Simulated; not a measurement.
# Bilayer T-SnSe2: surface electronic structure, part 3 of 4

Aim: the bands that angle-resolved photoemission would see on bilayer T-SnSe2, and the vacuum level.

DFT, PBEsol, plane-wave PAW, default files, scalar-relativistic (the session's first sound run).

So far, gap on the k-mesh (eV): step 2 (the crystal that the slab is cut from) 0.648.

## Step 4: Bands by layer

The main run: bands along the zone's path, each state's share in the top and middle regions, the DOS and the planar potential.

input.yaml reads:

```yaml
crystal:
  lattice:
    - [3.8110000001, 0.0, 0.0]
    - [-1.9055000001, 3.3004228139, 0.0]
    - [0.0, 0.0, 24.191728]
  atoms:
    - { symbol: Se, position: [0.3333333333, 0.6666666667, 0.6812757922] }
    - { symbol: Sn, position: [0.0, 0.0, 0.6161808815] }
    - { symbol: Se, position: [0.6666666667, 0.3333333333, 0.5508321641] }
    - { symbol: Se, position: [0.3333333333, 0.6666666667, 0.4491678359] }
    - { symbol: Sn, position: [0.0, 0.0, 0.3838191185] }
    - { symbol: Se, position: [0.6666666667, 0.3333333333, 0.3187242078] }
kpoints:
  mp_grid: { grid: [12, 12, 1] }
scf:
  occupations: { method: fermi_dirac, width: 0.02 }
  n_extra_bands: 10
hamiltonian:
  xc: pbesol
  pseudopotentials: { kind: paw }
output:
  forces: true
  write_potential: true
  volumetric_format: []
  efg: { contact_densities: true }
  dos:
    projected: true
    de: 0.05
    e_range: [-30, 12]
    method: { smearing: { sigma: 0.12, scheme: gaussian } }
  eigenstates:
    kpoints:
      - [0.33333333, 0.33333333, 0.0]
      - [0.31666667, 0.31666667, 0.0]
      - [0.3, 0.3, 0.0]
      - [0.28333333, 0.28333333, 0.0]
      - [0.26666667, 0.26666667, 0.0]
      - [0.25, 0.25, 0.0]
      # [... 40 more points ...]
      - [0.36666667, 0.26666667, 0.0]
      - [0.35, 0.3, 0.0]
    e_range: [-8.0, 6.0]
    unfold:
      supercell_matrix: [[1, 0, 0], [0, 1, 0], [0, 0, 1]]
      layers:
        axis: 3
        edges: [0.153379, 0.416493, 0.416593, 0.583406, 0.583506, 0.846621]
```

Run with:

```bash
$ dft run input.yaml --threads 4 --pin off --max-ram 10240MiB --backend cpu --events-out ev --progress --plain --runs-dir out
```

Numbers of over 12 decimals in the logs are rounded to 6 here.

What it wrote:

```text
[...]
Crystal: 6 atoms, lattice volume = 304.281 Å³
Basis set: ecut = 420 eV, 5937 PW (Γ), exchange–correlation on 54×54×324 points (8 copies of the dense FFT grid, shifted against one another)
Bands: 56, of which v1, the nominal top of the filled ones, is band 46 counted from 1 (45 counted from 0)
Symmetry: 12 space group operations
[...]
k-points: 19 of 144
[...]
SCF iter   1: F=—  HF=-33598.349043 eV  |F-HF|=—  |Δ(HF+E_count)|=         —  Δρ=1.78e-3  dr2=1.98e-2  ethr=1.77e-3  ⟨swp⟩=8.7  Hψ=4410  notcnv=0  defer=2
[...]
SCF iter   8: F=-33598.342885 eV  HF=-33598.342885 eV  |F-HF|=4.73e-8  |Δ(HF+E_count)|=   1.21e-7  Δρ=3.75e-6  dr2=4.96e-8  ethr=1.09e-10  ⟨swp⟩=17.8  Hψ=8735  notcnv=0
SCF 1 converged in 8 iterations: F = -33598.342885 eV  dr2 = 4.96e-8
[...]
WARN: The output density's exchange-correlation potential varies sharply where the density is thin. Do not read a vacuum level from v_tot or v_xc, or from such a field of the output density. On a cell that repeats whose density bears no net charge and no dipole along the vacuum's axis use v_es (v_loc + v_h of the components); under efield.dipole_correction with no amplitude use v_es + v_field, which holds any externa [...]
SCF converged after 8 iterations
Free energy (F): -33598.342885 eV
[...]
Internal energy: -33598.342885 eV  (E = F + TS)
E sigma→0 (E₀):  -33598.342885 eV
Entropy (-TS):   -0.000000 eV (-0.000 meV/atom)
Fermi energy:    1.551629 eV
[...]
--- Forces (eV/Å), atoms counted from 1 ---
  atom   1  Se    -0.00000000     0.00000000     0.08486812
  atom   2  Sn     0.00000000    -0.00000000     0.09742819
  atom   3  Se     0.00000000    -0.00000000     0.03242951
  atom   4  Se     0.00000000     0.00000000    -0.03242951
  atom   5  Sn    -0.00000000     0.00000000    -0.09742819
  atom   6  Se     0.00000000    -0.00000000    -0.08486812
  max |Σ_I F_I| component: 2.78e-17 eV/Å
[...]
atom   1  Se V_zz =    -7.970747   η = 0.0000   by run symmetry: allowed
            electrostatic potential = -4703.366012 V   contact ρ = 262406.819497 e/Å³
  atom   2  Sn V_zz =    +0.108844   η = 0.0000   by run symmetry: allowed
            electrostatic potential = -8162.913569 V   contact ρ = 1234545.616896 e/Å³
  atom   3  Se V_zz =    -4.896652   η = 0.0000   by run symmetry: allowed
            electrostatic potential = -4703.274936 V   contact ρ = 262409.942485 e/Å³
  atom   4  Se V_zz =    -4.896652   η = 0.0000   by run symmetry: allowed
            electrostatic potential = -4703.274936 V   contact ρ = 262409.942485 e/Å³
  atom   5  Sn V_zz =    +0.108844   η = 0.0000   by run symmetry: allowed
            electrostatic potential = -8162.913569 V   contact ρ = 1234545.616896 e/Å³
  atom   6  Se V_zz =    -7.970747   η = 0.0000   by run symmetry: allowed
            electrostatic potential = -4703.366012 V   contact ρ = 262406.819497 e/Å³
--- Band table (eV; the first three rows and the last of 19) ---
  k-point 0: bands = [... 42 lower, 0.8255, 0.8255, 1.0239, 1.0239, 2.4029, 3.4119, 4.0497, 4.2765, ... 6 higher]
  k-point 1: bands = [... 42 lower, 0.6067, 0.8590, 0.9380, 1.1076, 2.9496, 3.4961, 4.4625, 4.6067, ... 6 higher]
  k-point 2: bands = [... 42 lower, -0.0705, 0.8062, 1.0832, 1.1552, 3.0379, 3.5531, 4.8081, 5.2600, ... 6 higher]
  k-point 18: bands = [... 42 lower, -0.4351, -0.4351, 0.7411, 0.7411, 2.2847, 3.4152, 5.9121, 5.9121, ... 6 higher]
```

Elapsed: 16 s, on 4 threads of Arm Neoverse V1, shared host; peak memory 0.99 GiB.

This step gave:

- free energy: -33598.3429 eV
- Fermi energy: 1.552 eV
- gap on the k-mesh: 0.6007 eV
- share of occupied states in no projected shell: 0.0047 of the occupied states in the window
- ionisation potential, upper face: 5.803 eV
- upper vacuum level less the lowest empty level (Kohn–Sham affinity): 5.243 eV
- ionisation potential, lower face: 5.803 eV
- gap on the path: 0.5607 eV

A(k,E), total over k along the path and E. Zero: valence-band maximum.

Ten even steps from '0' (0.12 eV⁻¹) to '9' (7.13 eV⁻¹), each cell a mean:
```
112333333222322234444344333221
222223433433333443212222334322
011111234334444322222211231000
000000001321112221111222100000
000000000013332000000000000000
110000112211211111000000000001
001122221121112211110000001110
111100000001110001122111122111
000000000000000000001122100000
000011112233433332211111100000
222322224568996323333333322222
111112444355456632222333333111
222223323542113455321111112222
001222224310001223344443321000
112222332000000012222222333211
444333320000000001111100123344
433222100000000000111111112344
111100000000000000001111111111
000000000011111000000001100000
000000112111011111100000000000
000012211111111111221000000000
122220000000000000001222222221
```
Columns: k along the path (Å⁻¹) from 0 to 2.60; rows upwards: E (eV) from -7.38 to 5.65.

A(k,E), top over k along the path and E. Zero: valence-band maximum.

Ten even steps from '0' (0.04 eV⁻¹) to '9' (2.25 eV⁻¹), each cell a mean:
```
122334333223332235554444433321
332233443443334553222333344433
111122244445555322222111231111
000000001331112321111222100000
000000000013232100000000000000
110000112212221111000000000001
011122221121112211110000001110
111100000001110001122211222111
000000000000000000001122100000
000001111223333222211111000000
222222123568996322333333322222
111112344354346632223333332111
322233323531113455321111112223
001222234210001223334444321000
112222332000000012211222333311
544333310000000001111100112345
433222000000000000111111112334
111100000000000000001111111111
000000000111111100000001100000
000000122111111122100000000000
000013211111111111222000000000
223320000000000000002332222222
```
Columns: k along the path (Å⁻¹) from 0 to 2.60; rows upwards: E (eV) from -7.38 to 5.65.

A(k,E), middle over k along the path and E. Zero: valence-band maximum.

Ten even steps from '0' (0.04 eV⁻¹) to '9' (2.61 eV⁻¹), each cell a mean:
```
111223222100000013333333223211
111112332321112332111222233221
000111123223333222222222221000
000000001221112211111222100000
000000000013331000000000000000
100000111211111110000000000001
001122221111011111100000001110
111100000001110001111111122111
000000000000000000001122100000
000011222234443443321111100000
333332235568986333344333333333
111122443356566632222333333111
221122223442223454321111111222
001222223321011323344333221000
112222233100000021222233333211
443322320000000002111111123344
443333100000000000111110112344
222110000000000000011211112222
000000000000000000000011110000
000000011110000111100000000000
000012110011111001111000000000
111210000000000000001111111111
```
Columns: k along the path (Å⁻¹) from 0 to 2.60; rows upwards: E (eV) from -7.38 to 5.65.

Peaks of A(k,E) at the labelled points: for each region the eleven nearest the zero at most, each over 6 % of that point's highest, and the highest may be left out; weight and spread sum the levels within three half widths or 0.3 eV, so near peaks share levels. Peaks of the spectral function, the first 40 of 84 rows:

| point | weight on | E (eV) | A (1/eV) | weight near the peak | rms spread of levels (eV) |
| --- | --- | --- | --- | --- | --- |
| K | total | -4.38 | 3.77 | 3 | 0.237 |
| K | total | -3.74 | 4.849 | 4 | 0.191 |
| K | total | -1.66 | 3.374 | 2 | 0 |
| K | total | -0.5 | 3.347 | 2 | 0 |
| K | total | 1.06 | 1.743 | 1 | 0 |
| K | total | 2.18 | 1.711 | 1 | 0 |
| K | total | 4.68 | 3.327 | 2 | 0 |
| K | top | -4.38 | 1.041 | 0.8 | 0.237 |
| K | top | -3.74 | 1.658 | 1.318 | 0.178 |
| K | top | -1.66 | 1.136 | 0.677 | 0 |
| K | top | -0.5 | 0.97 | 0.575 | 0 |
| K | top | 1.06 | 0.532 | 0.304 | 0 |
| K | top | 2.18 | 0.557 | 0.326 | 0 |
| K | top | 4.68 | 1.234 | 0.745 | 0 |
| K | middle | -4.38 | 1.686 | 1.398 | 0.237 |
| K | middle | -3.8 | 1.563 | 2.293 | 0.39 |
| K | middle | -1.66 | 1.1 | 0.644 | 0 |
| K | middle | -0.5 | 1.405 | 0.848 | 0 |
| K | middle | 1.06 | 0.677 | 0.391 | 0 |
| K | middle | 2.18 | 0.597 | 0.348 | 0 |
| K | middle | 4.68 | 0.857 | 0.51 | 0 |
| Γ | total | -6.34 | 1.696 | 1 | 0 |
| Γ | total | -5.48 | 1.707 | 1 | 0 |
| Γ | total | -1.98 | 1.922 | 1 | 0 |
| Γ | total | -0.64 | 7.971 | 9 | 0.243 |
| Γ | total | 1.18 | 1.932 | 1 | 0 |
| Γ | total | 2.18 | 2.023 | 1 | 0 |
| Γ | total | 2.9 | 2.732 | 2 | 0.113 |
| Γ | total | 4.24 | 4.205 | 4 | 0.175 |
| Γ | total | 4.54 | 4.223 | 4 | 0.175 |
| Γ | total | 5.52 | 3.14 | 2 | 0.064 |
| Γ | top | -6.34 | 0.563 | 0.33 | 0 |
| Γ | top | -5.48 | 0.631 | 0.373 | 0 |
| Γ | top | -1.98 | 0.575 | 0.303 | 0 |
| Γ | top | -0.6 | 2.555 | 2.659 | 0.209 |
| Γ | top | 1.18 | 0.654 | 0.342 | 0 |
| Γ | top | 2.18 | 0.744 | 0.381 | 0 |
| Γ | top | 2.86 | 0.84 | 0.574 | 0.111 |
| Γ | top | 4.24 | 1.563 | 1.506 | 0.175 |
| Γ | top | 4.54 | 1.583 | 1.506 | 0.175 |

The DOS has structure finer than the step of the table below, so its rows give means over 1 eV, whole bins alone (the curve runs from -23.2 to 5.24 eV). Peaks (eV: height): total -21.2: 76.2, -11.9: 9.59; Se 4p -2.7: 3.92, -1.4: 6.33, -0.9: 6.34, -0.5: 7.80; Se 4s -11.9: 8.52; Sn 5p -12.3: 0.878, -2.7: 1.33, 4.1: 3.14, 4.8: 3.64; Sn 5s -13.6: 0.350, -7.3: 2.49, -6.4: 1.33, 1.3: 1.05.

Table of DOS by E, zero at the valence-band maximum; means over each step; values in states/eV/cell:

| E (eV) | total | Se 4p | Se 4s | Sn 5p | Sn 5s | Sn 4d |
| --- | --- | --- | --- | --- | --- | --- |
| -22 | 0.0777 | 3.1e-4 | 4.2e-4 | 2.9e-5 | 5.0e-6 | 0.0769 |
| -21 | 19.9 | 0.0449 | 0.0318 | 0.00460 | 5.0e-4 | 19.8 |
| -20 | 0 | 0 | 0 | 0 | 0 | 0 |
| -19 | 0 | 0 | 0 | 0 | 0 | 0 |
| -18 | 0 | 0 | 0 | 0 | 0 | 0 |
| -17 | 0 | 0 | 0 | 0 | 0 | 0 |
| -16 | 0 | 0 | 0 | 0 | 0 | 0 |
| -15 | 0 | 0 | 0 | 0 | 0 | 0 |
| -14 | 0.641 | 0.0260 | 0.421 | 0.0499 | 0.143 | 2.0e-4 |
| -13 | 2.25 | 0.0776 | 1.58 | 0.359 | 0.230 | 0.00287 |
| -12 | 5.10 | 0.0571 | 4.33 | 0.587 | 0.0885 | 0.0318 |
| -11 | 0.00494 | 4.6e-5 | 0.00444 | 3.5e-4 | 5.3e-5 | 0 |
| -10 | 0 | 0 | 0 | 0 | 0 | 0 |
| -9 | 0 | 0 | 0 | 0 | 0 | 0 |
| -8 | 0.0977 | 0.0353 | 0.00311 | 7.3e-5 | 0.0587 | 0 |
| -7 | 2.60 | 0.909 | 0.251 | 0.00340 | 1.42 | 0.00204 |
| -6 | 1.26 | 0.453 | 0.295 | 9.8e-4 | 0.501 | 7.5e-4 |
| -5 | 1.09 | 0.689 | 0.0462 | 0.326 | 0.0183 | 9.5e-4 |
| -4 | 2.89 | 1.87 | 0.103 | 0.849 | 0.0249 | 0.00369 |
| -3 | 4.08 | 2.89 | 0.118 | 0.969 | 0.0515 | 0.00439 |
| -2 | 4.02 | 3.20 | 0.0949 | 0.644 | 0.0338 | 0.00696 |
| -1 | 5.42 | 4.90 | 0.0560 | 0.312 | 0.0613 | 0.0171 |
| 0 | 2.56 | 2.43 | 0.0248 | 0.0561 | 0.0118 | 0.00907 |
| 1 | 1.75 | 1.06 | 0.0199 | 0.0545 | 0.536 | 0.00124 |
| 2 | 2.23 | 1.33 | 0.0252 | 0.101 | 0.702 | 8.9e-4 |
| 3 | 0.216 | 0.0311 | 0.0329 | 0.130 | 0.00445 | 0 |
| 4 | 3.08 | 0.682 | 0.242 | 1.75 | 0.0170 | 2.4e-4 |

Simulated valence spectra by photon energy, shown to 13 eV, since a deeper line would dwarf them at some energies; the 100 % can be that line's tail at the edge; this run's widths, added to any smearing of the DOS itself: Gaussian 0.15 eV, Lorentzian 0.05 eV plus 0.08 an eV of depth. The intensity by binding energy, zero at the valence-band maximum; values in % of the maximum within 13 eV:

| binding energy (eV) | 21.2 eV | 100 eV | 1486.7 eV | 8047.8 eV | 9251.7 eV |
| --- | --- | --- | --- | --- | --- |
| -1 | 1.14 | 1.89 | 2.15 | 0.991 | 0.915 |
| 0 | 32.0 | 15.9 | 32.8 | 13.6 | 12.1 |
| 1 | 57.1 | 28.5 | 58.3 | 25.3 | 22.6 |
| 2 | 50.7 | 27.2 | 54.5 | 26.4 | 23.9 |
| 3 | 43.4 | 24.6 | 49.3 | 26.2 | 24.0 |
| 4 | 29.0 | 18.1 | 35.0 | 19.6 | 18.1 |
| 5 | 12.7 | 11.4 | 18.1 | 11.7 | 11.1 |
| 6 | 6.95 | 20.3 | 21.1 | 23.0 | 23.0 |
| 7 | 10.7 | 31.2 | 33.3 | 39.0 | 39.3 |
| 8 | 2.46 | 10.5 | 10.1 | 10.1 | 10.1 |
| 9 | 0.724 | 8.29 | 6.86 | 5.92 | 5.85 |
| 10 | 0.388 | 12.0 | 9.47 | 9.01 | 8.93 |
| 11 | - | 29.2 | 22.8 | 26.2 | 26.2 |
| 12 | - | 99.2 | 77.9 | 99.1 | 99.1 |

Maxima picked by a test of local sharpness, so broad peaks and shoulders can be missing; peaks within 0.45 eV of a curve's cut are left out. Valence peaks, by row:

| photon energy (eV) | binding energy (eV) | height (% of the maximum within 13 eV) | main shell | its share (%) |
| --- | --- | --- | --- | --- |
| 21.2 | 7.134 | 11.02 | Se 4p | 99.32 |
| 21.2 | 2.634 | 50.17 | Se 4p | 90.69 |
| 21.2 | 2.134 | 51.14 | Se 4p | 92.92 |
| 21.2 | 1.334 | 76.05 | Se 4p | 96.99 |
| 21.2 | 0.4845 | 100 | Se 4p | 99.01 |
| 100 | 21.18 | 671.4 | Sn 4d | 99.85 |
| 100 | 12.03 | 100 | Se 4s | 89.67 |
| 100 | 7.084 | 31.55 | Sn 5s | 52.04 |
| 100 | 2.634 | 27.68 | Se 4p | 67.22 |
| 100 | 2.184 | 28.12 | Se 4p | 69.76 |
| 100 | 1.334 | 38.55 | Se 4p | 80.1 |
| 100 | 0.4845 | 47.19 | Se 4p | 85.54 |
| 1487 | 21.18 | 477.9 | Sn 4d | 99.79 |
| 1487 | 12.08 | 78.66 | Se 4s | 86.15 |
| 1487 | 7.134 | 33.85 | Sn 5s | 45.98 |
| 1487 | 3.134 | 49.68 | Se 4p | 75.13 |
| 1487 | 2.634 | 56.13 | Se 4p | 76.38 |
| 1487 | 2.184 | 56.05 | Se 4p | 79.09 |
| 1487 | 1.334 | 77.99 | Se 4p | 88.4 |
| 1487 | 0.4845 | 100 | Se 4p | 93.37 |
| 8048 | 21.18 | 77.9 | Sn 4d | 98.6 |
| 8048 | 12.08 | 100 | Se 4s | 93.67 |
| 8048 | 7.134 | 39.7 | Sn 5s | 68.69 |
| 8048 | 2.634 | 29.28 | Se 4p | 56.18 |
| 8048 | 2.234 | 28.47 | Se 4p | 58.92 |
| 8048 | 1.334 | 34.91 | Se 4p | 75.62 |
| 8048 | 0.4845 | 41.23 | Se 4p | 86.94 |
| 9252 | 21.18 | 62.73 | Sn 4d | 98.27 |
| 9252 | 12.08 | 100 | Se 4s | 93.99 |
| 9252 | 7.134 | 40 | Sn 5s | 70.31 |
| 9252 | 2.634 | 26.74 | Se 4p | 53.66 |
| 9252 | 2.234 | 25.95 | Se 4p | 56.38 |
| 9252 | 1.334 | 31.32 | Se 4p | 73.52 |
| 9252 | 0.4845 | 36.51 | Se 4p | 85.62 |

The planar mean, electrostatic potential oscillates, so the rows of the table below give means over windows of 1 Å about each position, cut where the curve ends. Its maxima inside the range that stand out by 2 % of the span (Å: eV): 9.3: -0.941, 12.1: 3.69, 14.9: -0.941. Its minima: 8.5: -4.30, 10.2: -4.25, 14.0: -4.25, 15.7: -4.30.

From the valence-band maximum. The planar mean, electrostatic potential by z; means over each step:

z (Å), planar mean, electrostatic potential (eV) and a bar from the least value:
```
        0       5.80 ##############################
        1       5.80 ##############################
        2       5.80 ##############################
        3       5.80 ##############################
        4       5.80 ##############################
        5       5.78 ##############################
        6       5.43 #############################
        7       1.13 ###############
        8      -3.06 ##
        9      -2.39 ####
       10      -3.48 
       11      -1.98 #####
       12       2.56 ####################
       13      -1.24 ########
       14      -3.62 
       15      -2.04 #####
       16      -3.44 #
       17      -0.08 ###########
       18       5.14 ############################
       19       5.77 ##############################
       20       5.80 ##############################
       21       5.80 ##############################
       22       5.80 ##############################
       23       5.80 ##############################
       24       5.80 ##############################
```

Shapes are the site's partial DOS without matrix elements, which overweights lines from ligand s bands. Table of intensity by emission energy less the core level's binding energy, zero at the valence-band maximum; read off at these points; values in % of the unpolarised maximum:

| emission energy less the core level's binding energy (eV) | Se K-beta valence | Se K-beta valence, E along x | Se K-beta valence, E along y | Se K-beta valence, E along z | Se L3-N1 |
| --- | --- | --- | --- | --- | --- |
| -22.0 | 1.03 | 1.01 | 1.01 | 1.07 | 1.77 |
| -20.0 | 1.20 | 1.18 | 1.18 | 1.25 | 2.50 |
| -18.0 | 1.40 | 1.36 | 1.36 | 1.47 | 4.18 |
| -16.0 | 1.93 | 1.85 | 1.85 | 2.07 | 10.0 |
| -14.0 | 3.10 | 2.91 | 2.91 | 3.47 | 41.2 |
| -12.0 | 4.49 | 4.33 | 4.33 | 4.80 | 98.2 |
| -10.0 | 6.80 | 6.93 | 6.93 | 6.53 | 23.1 |
| -8.0 | 15.6 | 16.5 | 16.5 | 14.0 | 10.8 |
| -6.0 | 29.9 | 29.6 | 29.6 | 30.6 | 13.4 |
| -4.0 | 61.0 | 61.7 | 61.7 | 59.6 | 7.82 |
| -2.0 | 95.2 | 91.7 | 91.7 | 102 | 6.50 |
| -1.4 | 99.8 | 94.8 | 94.8 | 110 | 5.27 |
| -1.3 | 100.0 | 94.7 | 94.7 | 110 | 5.08 |
| 0.0 | 72.5 | 68.1 | 68.1 | 81.3 | 2.81 |

Shapes are the site's partial DOS without matrix elements, which overweights lines from ligand s bands. Emission peaks, by row:

| line | energy (eV) | height (%) |
| --- | --- | --- |
| Se K-beta valence | -1.284 | 100 |
| Se K-beta valence, E along x | -1.384 | 94.8 |
| Se K-beta valence, E along y | -1.384 | 94.8 |
| Se K-beta valence, E along z | -1.234 | 110.6 |
| Se L3-N1 | -12.18 | 100 |
| Se L3-N1 | -6.534 | 14.74 |

Recipe: projected DOS times atomic cross section and asymmetry factor (linear light, 0° from the polarisation), occupied states only, Fermi edge at 20 K, a Lorentzian width of 0.05 eV growing by 0.08 eV per eV of binding energy, and a resolution of 0.15 eV. Each atom is damped by exp[−depth/(λ cos θ)], θ = 30° from the normal, λ from the universal curve. Curves are cut 10 eV under the photon energy, above any shell that the free atom's threshold puts out of reach, or at the lower edge of the window: 10.8 eV at 21.2 eV, 23.2 eV at 100 eV, 23.2 eV at 1486.7 eV, 23.2 eV at 8047.8 eV and 23.2 eV at 9251.7 eV. Matrix elements of the solid and inelastic losses aren't modelled, nor non-dipole terms, which matter above 3 keV.

How the area divides among the shells (%):

| shell | 21.2 eV | 100 eV | 1486.7 eV | 8047.8 eV | 9251.7 eV |
| --- | --- | --- | --- | --- | --- |
| Se 4s | 0.0 | 11.1 | 10.4 | 39.4 | 42.9 |
| Se 4p | 94.6 | 4.9 | 13.9 | 14.6 | 13.9 |
| Sn 5s | 0.0 | 1.8 | 2.1 | 10.2 | 11.4 |
| Sn 5p | 5.4 | 0.3 | 1.8 | 4.2 | 4.3 |
| Sn 4d | 0.0 | 81.8 | 71.7 | 31.6 | 27.6 |

Regions along c: top from 14.1 to 20.5 Å, middle from 10.1 to 14.1 Å.

States with weight above 0.08 nearest the zero at K of the zone, within the window kept, -7.5 to 5.7 eV (levels that the program groups as degenerate share a row):

| E (eV) | weight, total | weight, top | weight, middle |
| --- | --- | --- | --- |
| -7.38 | 1.00 | 0.39 | 0.22 |
| -4.40 | 2.00 | 0.53 | 0.93 |
| -3.90 | 1.00 | 0.27 | 0.47 |
| -3.72 | 2.00 | 0.76 | 0.48 |
| -3.37 | 1.00 | 0.29 | 0.41 |
| -1.67 | 2.00 | 0.68 | 0.64 |
| -0.49 | 2.00 | 0.57 | 0.85 |
| 1.05 | 1.00 | 0.30 | 0.39 |
| 2.18 | 1.00 | 0.33 | 0.35 |
| 4.68 | 2.00 | 0.74 | 0.51 |

States with weight above 0.08 nearest the zero at Γ of the zone, within the window kept, -7.5 to 5.7 eV (levels that the program groups as degenerate share a row):

| E (eV) | weight, total | weight, top | weight, middle |
| --- | --- | --- | --- |
| -1.99 | 1.00 | 0.30 | 0.39 |
| -0.89 | 2.00 | 0.29 | 1.42 |
| -0.67 | 2.00 | 0.67 | 0.66 |
| -0.62 | 1.00 | 0.34 | 0.32 |
| -0.41 | 2.00 | 0.85 | 0.30 |
| -0.21 | 2.00 | 0.51 | 0.98 |
| 1.17 | 1.00 | 0.34 | 0.32 |
| 2.18 | 1.00 | 0.38 | 0.24 |
| 2.81 | 1.00 | 0.34 | 0.32 |
| 3.04 | 1.00 | 0.23 | 0.53 |

States with weight above 0.08 nearest the zero at M of the zone, within the window kept, -7.5 to 5.7 eV (levels that the program groups as degenerate share a row):

| E (eV) | weight, total | weight, top | weight, middle |
| --- | --- | --- | --- |
| -3.15 | 1.00 | 0.28 | 0.44 |
| -2.71 | 1.00 | 0.26 | 0.47 |
| -2.40 | 1.00 | 0.36 | 0.29 |
| -2.24 | 1.00 | 0.36 | 0.29 |
| -1.44 | 1.00 | 0.30 | 0.39 |
| -0.88 | 1.00 | 0.31 | 0.38 |
| -0.82 | 1.00 | 0.34 | 0.31 |
| -0.32 | 1.00 | 0.26 | 0.49 |
| 0.60 | 1.00 | 0.32 | 0.35 |
| 1.02 | 1.00 | 0.35 | 0.29 |

The largest force component on a free atom is 0.097 eV/Å. The relaxation held a dispersion term that this run leaves out, so the two needn't agree; the term doesn't enter the levels.

[end of part 3 of 4]

[Logs are printed without paths, hosts, clocks, repeated set-up lines and the standing remarks that a program may print on its own settings, such as how far it seeks lower states.]

[Hosts, paths, dates, database ids (printed as entryN), source tags and the programs' standing remarks are cut or masked in the printed files.]

[Maps of the electrostatic potential energy from the program leave out the sawtooth potential of an applied field or a dipole correction, so their vacuum need not be flat; work functions include it.]
